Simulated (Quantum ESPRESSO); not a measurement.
# AlAs (F-43m): ranks, pools and solver keys, part 3 of 6

Aim: what layouts of ranks and pools, and solver keys, do to the time of a phonon run on AlAs (F-43m).

Quantum ESPRESSO 7.5; DFT LDA, scalar-relativistic, plane waves, PseudoDojo norm-conserving pseudopotentials.

So far. Step 8 (Zone-centre response, 32 ranks, 1 pool): The highest optical mode without the LO-TO term lies at 359.0 cm⁻¹, +0.0 from the run before; 22 response iterations. Step 10 (Linear response at Γ, 16 ranks, 16 pools): The highest optical mode without the LO-TO term lies at 359.0 cm⁻¹, +0.0 from the run before; 23 response iterations. The relaxed cell has a = 5.624 Å (conventional setting).

### 12. Linear response at Γ, 16 ranks, 1 pool

It starts from a fresh copy of the ground state of step 11.

Contents of ph.in:

```
phonons
&inputph
   prefix = 'x'
   outdir = './tmp'
   fildyn = 's.dyn'
   tr2_ph = 1.0d-18
   epsil = .true.
/
0.000000000000 0.000000000000 0.000000000000
```

Run with:

```console
OMP_NUM_THREADS=1 mpirun -n 16 ph.x -nk 1 -in ph.in > ph.out
```

What it wrote:

```text
[banners, grids, parts of the stress and lines that vanish by symmetry left out]
[banner, memory and clock lines left out]
Program PHONON v.7.5

[...]
Exchange-correlation= PW
                           (   1   4   0   0   0   0   0)
[...]
kinetic-energy cut-off    =      80.0000  Ry
     charge density cut-off    =     320.0000  Ry
     convergence threshold     =      1.0E-18
[...]
Exchange-correlation= PW
                           (   1   4   0   0   0   0   0)
[...]
q = (   0.0000000   0.0000000   0.0000000 )
     25 Sym.Ops. (with q -> -q+G )
     G cutoff =  915.5697  (   1813 G-vectors)     FFT grid: ( 45, 45, 45)
     number of k points=    29
[...]
Mode symmetry, T_d (-43m)  point group:
[...]
Dielectric constant
[...]
End of electric fields calculation
          Dielectric constant in cartesian axis
          (       9.960604853       0.000000000       0.000000000 )
[...]
Ey  (        0.00000        2.11441       -0.00000 )
      Ez  (        0.00000       -0.00000        2.11441 )
           atom    2  As    Mean Z*:       -2.19902
      Ex  (       -2.19902        0.00000       -0.00000 )
      Ey  (        0.00000       -2.19902        0.00000 )
      Ez  (       -0.00000       -0.00000       -2.19902 )
          Effective charges Sum: Mean:       -0.08461
[...]
Effective charges (d Force / dE) in cartesian axis with asr applied:
           atom    1  Al    Mean Z*:        2.15672
[...]
atom    2  As    Mean Z*:       -2.15672
[...]
q = (    0.000000000   0.000000000   0.000000000 )
[...]
freq (    1) =       0.103373 [THz] =       3.448141 [cm-1]
     freq (    2) =       0.103373 [THz] =       3.448141 [cm-1]
     freq (    3) =       0.103373 [THz] =       3.448141 [cm-1]
     freq (    4) =      10.761394 [THz] =     358.961457 [cm-1]
     freq (    5) =      10.761394 [THz] =     358.961457 [cm-1]
     freq (    6) =      10.761394 [THz] =     358.961457 [cm-1]
[...]
Mode symmetry, T_d (-43m)  point group:
     freq (   1-   3) =          3.4  [cm-1]   --> T_2  G_15 P_4   I+R
     freq (   4-   6) =        359.0  [cm-1]   --> T_2  G_15 P_4   I+R
```

Elapsed: 1.7 min, on 16 MPI ranks of Arm Neoverse N1, host not shared.

The highest optical mode without the LO-TO term lies at 359.0 cm⁻¹, +0.0 from the run before; 23 response iterations.

### 13. Self-consistent run for the response, 8 ranks, 8 pools

Contents of scf.in:

```
&control
   calculation = 'scf'
   prefix = 'x'
   outdir = './tmp'
   pseudo_dir = './pseudo'
   tprnfor = .true.
   tstress = .true.
/
&system
   ibrav = 2
   celldm(1) = 10.62797627
   nat = 2
   ntyp = 2
   ecutwfc = 80.0
   occupations = 'fixed'
   nbnd = 11
/
&electrons
   conv_thr = 1.0d-12
   mixing_beta = 0.7
   electron_maxstep = 100
/
ATOMIC_SPECIES
 Al     26.9815  Al.upf
 As     74.9216  As.upf
ATOMIC_POSITIONS crystal
 Al     0.000000000   0.000000000   0.000000000
 As     0.250000000   0.250000000   0.250000000
K_POINTS automatic
 8 8 8 0 0 0
```

Run with:

```console
OMP_NUM_THREADS=1 mpirun -n 8 pw.x -nk 8 -in scf.in > scf.out
```

What it wrote:

```text
[banners, grids, parts of the stress and lines that vanish by symmetry left out]
[banner, memory and clock lines left out]
Program PWSCF v.7.5

[...]
kinetic-energy cutoff     =      80.0000  Ry
     charge density cutoff     =     320.0000  Ry
     scf convergence threshold =      1.0E-12
[...]
Exchange-correlation= SLA  PW   NOGX NOGC
                           (   1   4   0   0   0   0   0)
[...]
24 Sym. Ops. (no inversion) found
[...]
number of k points=    29
[...]
End of self-consistent calculation
[...]
highest occupied, lowest unoccupied level (ev):     6.4643    7.7859
!    total energy              =    -216.74436448 Ry
[...]
convergence has been achieved in  11 iterations
[...]
atom    1 type  1   force =    -0.00000000   -0.00000000    0.00000000
     atom    2 type  2   force =     0.00000000    0.00000000   -0.00000000
     Total force =     0.000000     Total SCF correction =     0.000000
[...]
total   stress  (Ry/bohr**3)                   (kbar)     P=       -1.20
[...]
XML data file, charge density, pseudopotentials, collected wavefunctions
```

It took 8.2 s on 8 MPI ranks.

### 14. Linear response at Γ, 8 ranks, 8 pools

It starts from a fresh copy of the ground state of step 13.

ph.in is that of step 12.

Run with:

```console
OMP_NUM_THREADS=1 mpirun -n 8 ph.x -nk 8 -in ph.in > ph.out
```

What it wrote:

```text
[banners, grids, parts of the stress and lines that vanish by symmetry left out]
[banner, memory and clock lines left out]
Program PHONON v.7.5

[...]
Exchange-correlation= PW
                           (   1   4   0   0   0   0   0)
[...]
kinetic-energy cut-off    =      80.0000  Ry
     charge density cut-off    =     320.0000  Ry
     convergence threshold     =      1.0E-18
[...]
Exchange-correlation= PW
                           (   1   4   0   0   0   0   0)
[...]
q = (   0.0000000   0.0000000   0.0000000 )
     25 Sym.Ops. (with q -> -q+G )
     G cutoff =  915.5697  (  29003 G-vectors)     FFT grid: ( 45, 45, 45)
     number of k points=    29
[...]
Mode symmetry, T_d (-43m)  point group:
[...]
Dielectric constant
[...]
End of electric fields calculation
          Dielectric constant in cartesian axis
          (       9.960604975       0.000000000       0.000000000 )
[...]
Ey  (        0.00000        2.11441        0.00000 )
      Ez  (        0.00000        0.00000        2.11441 )
           atom    2  As    Mean Z*:       -2.19902
      Ex  (       -2.19902        0.00000        0.00000 )
      Ey  (        0.00000       -2.19902       -0.00000 )
      Ez  (        0.00000        0.00000       -2.19902 )
          Effective charges Sum: Mean:       -0.08461
[...]
Effective charges (d Force / dE) in cartesian axis with asr applied:
           atom    1  Al    Mean Z*:        2.15672
[...]
atom    2  As    Mean Z*:       -2.15672
[...]
q = (    0.000000000   0.000000000   0.000000000 )
[...]
freq (    1) =       0.103070 [THz] =       3.438034 [cm-1]
     freq (    2) =       0.103070 [THz] =       3.438034 [cm-1]
     freq (    3) =       0.103070 [THz] =       3.438034 [cm-1]
     freq (    4) =      10.761393 [THz] =     358.961422 [cm-1]
     freq (    5) =      10.761393 [THz] =     358.961422 [cm-1]
     freq (    6) =      10.761393 [THz] =     358.961422 [cm-1]
[...]
Mode symmetry, T_d (-43m)  point group:
     freq (   1-   3) =          3.4  [cm-1]   --> T_2  G_15 P_4   I+R
     freq (   4-   6) =        359.0  [cm-1]   --> T_2  G_15 P_4   I+R
```

It took 2.7 min on 8 MPI ranks; 21 min of CPU time.

The highest optical mode without the LO-TO term lies at 359.0 cm⁻¹, +0.0 from the run before; 23 response iterations.

### 15. Self-consistent run for the response, 8 ranks, 1 pool

scf.in is that of step 13.

Run with:

```console
OMP_NUM_THREADS=1 mpirun -n 8 pw.x -nk 1 -in scf.in > scf.out
```

What it wrote:

```text
[banners, grids, parts of the stress and lines that vanish by symmetry left out]
[banner, memory and clock lines left out]
Program PWSCF v.7.5

[...]
kinetic-energy cutoff     =      80.0000  Ry
     charge density cutoff     =     320.0000  Ry
     scf convergence threshold =      1.0E-12
[...]
Exchange-correlation= SLA  PW   NOGX NOGC
                           (   1   4   0   0   0   0   0)
[...]
24 Sym. Ops. (no inversion) found
[...]
number of k points=    29
[...]
c_bands:  1 eigenvalues not converged
[...]
End of self-consistent calculation
[...]
highest occupied, lowest unoccupied level (ev):     6.4643    7.7859
!    total energy              =    -216.74436448 Ry
[...]
convergence has been achieved in  11 iterations
[...]
atom    1 type  1   force =     0.00000000    0.00000000    0.00000000
     atom    2 type  2   force =     0.00000000   -0.00000000    0.00000000
     Total force =     0.000000     Total SCF correction =     0.000000
[...]
total   stress  (Ry/bohr**3)                   (kbar)     P=       -1.20
[...]
XML data file, charge density, pseudopotentials, collected wavefunctions
```

Wall time 8.1 s (8 MPI ranks).

### 16. Zone-centre response, 8 ranks, 1 pool

It starts from a fresh copy of the ground state of step 15.

ph.in is that of step 14.

Run with:

```console
OMP_NUM_THREADS=1 mpirun -n 8 ph.x -nk 1 -in ph.in > ph.out
```

What it wrote:

```text
[banners, grids, parts of the stress and lines that vanish by symmetry left out]
[banner, memory and clock lines left out]
Program PHONON v.7.5

[...]
Exchange-correlation= PW
                           (   1   4   0   0   0   0   0)
[...]
kinetic-energy cut-off    =      80.0000  Ry
     charge density cut-off    =     320.0000  Ry
     convergence threshold     =      1.0E-18
[...]
Exchange-correlation= PW
                           (   1   4   0   0   0   0   0)
[...]
q = (   0.0000000   0.0000000   0.0000000 )
     25 Sym.Ops. (with q -> -q+G )
     G cutoff =  915.5697  (   3625 G-vectors)     FFT grid: ( 45, 45, 45)
     number of k points=    29
[...]
Mode symmetry, T_d (-43m)  point group:
[...]
Dielectric constant
[...]
End of electric fields calculation
          Dielectric constant in cartesian axis
          (       9.960609181       0.000000000       0.000000000 )
[...]
Ey  (       -0.00000        2.11441       -0.00000 )
      Ez  (        0.00000       -0.00000        2.11441 )
           atom    2  As    Mean Z*:       -2.19902
      Ex  (       -2.19902        0.00000       -0.00000 )
      Ey  (        0.00000       -2.19902       -0.00000 )
      Ez  (        0.00000       -0.00000       -2.19902 )
          Effective charges Sum: Mean:       -0.08461
[...]
Effective charges (d Force / dE) in cartesian axis with asr applied:
           atom    1  Al    Mean Z*:        2.15672
[...]
atom    2  As    Mean Z*:       -2.15672
[...]
q = (    0.000000000   0.000000000   0.000000000 )
[...]
freq (    1) =       0.074290 [THz] =       2.478052 [cm-1]
     freq (    2) =       0.074290 [THz] =       2.478052 [cm-1]
     freq (    3) =       0.074290 [THz] =       2.478052 [cm-1]
     freq (    4) =      10.761309 [THz] =     358.958631 [cm-1]
     freq (    5) =      10.761309 [THz] =     358.958631 [cm-1]
     freq (    6) =      10.761309 [THz] =     358.958631 [cm-1]
[...]
Mode symmetry, T_d (-43m)  point group:
     freq (   1-   3) =          2.5  [cm-1]   --> T_2  G_15 P_4   I+R
     freq (   4-   6) =        359.0  [cm-1]   --> T_2  G_15 P_4   I+R
```

Run time: 3.1 min. Hardware: 8 MPI ranks; 24 min of CPU time.

The highest optical mode without the LO-TO term lies at 359.0 cm⁻¹, +0.0 from the run before; 23 response iterations.

### 17. Ground state, 4 ranks, 4 pools

scf.in is that of step 15.

Run with:

```console
OMP_NUM_THREADS=1 mpirun -n 4 pw.x -nk 4 -in scf.in > scf.out
```

What it wrote:

```text
[banners, grids, parts of the stress and lines that vanish by symmetry left out]
[banner, memory and clock lines left out]
Program PWSCF v.7.5

[...]
kinetic-energy cutoff     =      80.0000  Ry
     charge density cutoff     =     320.0000  Ry
     scf convergence threshold =      1.0E-12
[...]
Exchange-correlation= SLA  PW   NOGX NOGC
                           (   1   4   0   0   0   0   0)
[...]
24 Sym. Ops. (no inversion) found
[...]
number of k points=    29
[...]
End of self-consistent calculation
[...]
highest occupied, lowest unoccupied level (ev):     6.4643    7.7859
!    total energy              =    -216.74436448 Ry
[...]
convergence has been achieved in  10 iterations
[...]
atom    1 type  1   force =     0.00000000    0.00000000    0.00000000
     atom    2 type  2   force =     0.00000000    0.00000000    0.00000000
     Total force =     0.000000     Total SCF correction =     0.000000
[...]
total   stress  (Ry/bohr**3)                   (kbar)     P=       -1.20
[...]
XML data file, charge density, pseudopotentials, collected wavefunctions
```

The job ended after 14 s (4 MPI ranks).

### 18. Zone-centre response, 4 ranks, 4 pools

It starts from a fresh copy of the ground state of step 17.

ph.in is that of step 16.

Run with:

```console
OMP_NUM_THREADS=1 mpirun -n 4 ph.x -nk 4 -in ph.in > ph.out
```

What it wrote:

```text
[banners, grids, parts of the stress and lines that vanish by symmetry left out]
[banner, memory and clock lines left out]
Program PHONON v.7.5

[...]
Exchange-correlation= PW
                           (   1   4   0   0   0   0   0)
[...]
kinetic-energy cut-off    =      80.0000  Ry
     charge density cut-off    =     320.0000  Ry
     convergence threshold     =      1.0E-18
[...]
Exchange-correlation= PW
                           (   1   4   0   0   0   0   0)
[...]
q = (   0.0000000   0.0000000   0.0000000 )
     25 Sym.Ops. (with q -> -q+G )
     G cutoff =  915.5697  (  29003 G-vectors)     FFT grid: ( 45, 45, 45)
     number of k points=    29
[...]
Mode symmetry, T_d (-43m)  point group:
[...]
Dielectric constant
[...]
End of electric fields calculation
          Dielectric constant in cartesian axis
          (       9.960612335       0.000000000       0.000000000 )
[...]
Ey  (        0.00000        2.11441        0.00000 )
      Ez  (        0.00000        0.00000        2.11441 )
           atom    2  As    Mean Z*:       -2.19902
      Ex  (       -2.19902        0.00000        0.00000 )
      Ey  (        0.00000       -2.19902        0.00000 )
      Ez  (        0.00000        0.00000       -2.19902 )
          Effective charges Sum: Mean:       -0.08461
[...]
Effective charges (d Force / dE) in cartesian axis with asr applied:
           atom    1  Al    Mean Z*:        2.15672
[...]
atom    2  As    Mean Z*:       -2.15672
[...]
q = (    0.000000000   0.000000000   0.000000000 )
[...]
freq (    1) =       0.069895 [THz] =       2.331443 [cm-1]
     freq (    2) =       0.069895 [THz] =       2.331443 [cm-1]
     freq (    3) =       0.069895 [THz] =       2.331443 [cm-1]
     freq (    4) =      10.761300 [THz] =     358.958326 [cm-1]
     freq (    5) =      10.761300 [THz] =     358.958326 [cm-1]
     freq (    6) =      10.761300 [THz] =     358.958326 [cm-1]
[...]
Mode symmetry, T_d (-43m)  point group:
     freq (   1-   3) =          2.3  [cm-1]   --> T_2  G_15 P_4   I+R
     freq (   4-   6) =        359.0  [cm-1]   --> T_2  G_15 P_4   I+R
```

Run time: 5.2 min. Hardware: 4 MPI ranks.

The highest optical mode without the LO-TO term lies at 359.0 cm⁻¹, +0.0 from the run before; 23 response iterations.

### 19. Self-consistent run for the response, 4 ranks, 1 pool

scf.in is that of step 17.

Run with:

```console
OMP_NUM_THREADS=1 mpirun -n 4 pw.x -nk 1 -in scf.in > scf.out
```

What it wrote:

```text
[banners, grids, parts of the stress and lines that vanish by symmetry left out]
[banner, memory and clock lines left out]
Program PWSCF v.7.5

[...]
kinetic-energy cutoff     =      80.0000  Ry
     charge density cutoff     =     320.0000  Ry
     scf convergence threshold =      1.0E-12
[...]
Exchange-correlation= SLA  PW   NOGX NOGC
                           (   1   4   0   0   0   0   0)
[...]
24 Sym. Ops. (no inversion) found
[...]
number of k points=    29
[...]
End of self-consistent calculation
[...]
highest occupied, lowest unoccupied level (ev):     6.4643    7.7859
!    total energy              =    -216.74436448 Ry
[...]
convergence has been achieved in  10 iterations
[...]
atom    1 type  1   force =    -0.00000000   -0.00000000    0.00000000
     atom    2 type  2   force =     0.00000000    0.00000000   -0.00000000
     Total force =     0.000000     Total SCF correction =     0.000000
[...]
total   stress  (Ry/bohr**3)                   (kbar)     P=       -1.20
[...]
XML data file, charge density, pseudopotentials, collected wavefunctions
```

Run time: 13 s. Hardware: 4 MPI ranks.

### 20. Linear response at Γ, 4 ranks, 1 pool

It starts from a fresh copy of the ground state of step 19.

ph.in is that of step 18.

Run with:

```console
OMP_NUM_THREADS=1 mpirun -n 4 ph.x -nk 1 -in ph.in > ph.out
```

What it wrote:

```text
[banners, grids, parts of the stress and lines that vanish by symmetry left out]
[banner, memory and clock lines left out]
Program PHONON v.7.5

[...]
Exchange-correlation= PW
                           (   1   4   0   0   0   0   0)
[...]
kinetic-energy cut-off    =      80.0000  Ry
     charge density cut-off    =     320.0000  Ry
     convergence threshold     =      1.0E-18
[...]
Exchange-correlation= PW
                           (   1   4   0   0   0   0   0)
[...]
q = (   0.0000000   0.0000000   0.0000000 )
     25 Sym.Ops. (with q -> -q+G )
     G cutoff =  915.5697  (   7251 G-vectors)     FFT grid: ( 45, 45, 45)
     number of k points=    29
[...]
Mode symmetry, T_d (-43m)  point group:
[...]
Dielectric constant
[...]
End of electric fields calculation
          Dielectric constant in cartesian axis
          (       9.960608220      -0.000000000       0.000000000 )
[...]
Ey  (        0.00000        2.11441        0.00000 )
      Ez  (       -0.00000        0.00000        2.11441 )
           atom    2  As    Mean Z*:       -2.19902
      Ex  (       -2.19902        0.00000        0.00000 )
      Ey  (        0.00000       -2.19902       -0.00000 )
      Ez  (        0.00000       -0.00000       -2.19902 )
          Effective charges Sum: Mean:       -0.08461
[...]
Effective charges (d Force / dE) in cartesian axis with asr applied:
           atom    1  Al    Mean Z*:        2.15672
[...]
atom    2  As    Mean Z*:       -2.15672
[...]
q = (    0.000000000   0.000000000   0.000000000 )
[...]
freq (    1) =       0.101907 [THz] =       3.399248 [cm-1]
     freq (    2) =       0.101907 [THz] =       3.399248 [cm-1]
     freq (    3) =       0.101907 [THz] =       3.399248 [cm-1]
     freq (    4) =      10.761390 [THz] =     358.961344 [cm-1]
     freq (    5) =      10.761390 [THz] =     358.961344 [cm-1]
     freq (    6) =      10.761390 [THz] =     358.961344 [cm-1]
[...]
Mode symmetry, T_d (-43m)  point group:
     freq (   1-   3) =          3.4  [cm-1]   --> T_2  G_15 P_4   I+R
     freq (   4-   6) =        359.0  [cm-1]   --> T_2  G_15 P_4   I+R
```

It took 5.5 min on 4 MPI ranks; 22 min of CPU time.

The highest optical mode without the LO-TO term lies at 359.0 cm⁻¹, +0.0 from the run before; 23 response iterations.

### 21. Self-consistent run for the response, 2 ranks, 2 pools

scf.in is that of step 19.

Run with:

```console
OMP_NUM_THREADS=1 mpirun -n 2 pw.x -nk 2 -in scf.in > scf.out
```

What it wrote:

```text
[banners, grids, parts of the stress and lines that vanish by symmetry left out]
[banner, memory and clock lines left out]
Program PWSCF v.7.5

[...]
kinetic-energy cutoff     =      80.0000  Ry
     charge density cutoff     =     320.0000  Ry
     scf convergence threshold =      1.0E-12
[...]
Exchange-correlation= SLA  PW   NOGX NOGC
                           (   1   4   0   0   0   0   0)
[...]
24 Sym. Ops. (no inversion) found
[...]
number of k points=    29
[...]
End of self-consistent calculation
[...]
highest occupied, lowest unoccupied level (ev):     6.4643    7.7859
!    total energy              =    -216.74436448 Ry
[...]
convergence has been achieved in  10 iterations
[...]
atom    1 type  1   force =     0.00000000    0.00000000   -0.00000000
     atom    2 type  2   force =     0.00000000   -0.00000000    0.00000000
     Total force =     0.000000     Total SCF correction =     0.000000
[...]
total   stress  (Ry/bohr**3)                   (kbar)     P=       -1.20
[...]
XML data file, charge density, pseudopotentials, collected wavefunctions
```

It took 24 s on 2 MPI ranks.

(Continued in part 4 of 6.)

[Host names and launcher messages were left out of these logs when they were recorded.]

[Logs are printed without paths, hosts, clocks, repeated set-up lines and the standing remarks that a program may print on its own settings, such as how far it seeks lower states.]

[Hosts, paths, dates, database ids (printed as entryN), source tags and the programs' standing remarks are cut or masked in the printed files.]
